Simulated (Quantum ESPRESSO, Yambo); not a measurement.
Planning a run of Yambo 5.3.0 on LiCl (Fm-3m). The input:

```
HF_and_locXC
gw0
dyson
ppa
em1d
rim_cut
RandQpts= 1000000
RandGvec= 59 RL
EXXRLvcs= 66 Ry
VXCRLvcs= 264 Ry
Chimod= "HARTREE"
% BndsRnXp
 1 | 88 |
%
NGsBlkXp= 13 Ry
% LongDrXp
 1 | 1 | 1 |
%
% GbndRnge
 1 | 88 |
%
DysSolver= "n"
ExtendOut
PPAPntXp= 27.21138 eV
% QPkrange
 1 | 1 | 4 | 7 |
%
QpgFull
```

```sh
OMP_NUM_THREADS=1 mpirun -n 4 yambo -F gw4.in -J gw4,gw1_W -C gw4 > gw4.log
```

The stored states that it reads are on a 8×8×8 mesh. It takes space group Fm-3m (No. 225, cubic). Conventional cell: a = 5.143 Å, b = 5.143 Å, c = 5.143 Å, α = 90.00°, β = 90.00°, γ = 90.00°. Li has 6 Cl at 2.57 Å nearest. Nearest to Cl lie 6 Li at 2.57 Å. Farther neighbours and most contacts between anions are not listed.

Estimate wall time and host memory on 4 MPI ranks of Arm Neoverse V2, shared host.

It took 4.6 min; on shared hardware allow 2.3 min to 9.2 min. Peak host memory was 1.7 GiB.

The screening grows as filled bands × empty bands × pairs of k points, times the square of the screening basis for the matrix.

[Paths, hosts, dates, memory and timing lines, banners, echoed tables and standing remarks are left out of the program output.]

[Logs are printed without paths, hosts, clocks, repeated set-up lines and the standing remarks that a program may print on its own settings, such as how far it seeks lower states.]

[Runs of the session that timed out or met a known fault of the program may be left out.]

[Hosts, paths, dates, database ids (printed as entryN), source tags and the programs' standing remarks are cut or masked in the printed files.]

[This study's Quantum ESPRESSO runs used version 7.5.]
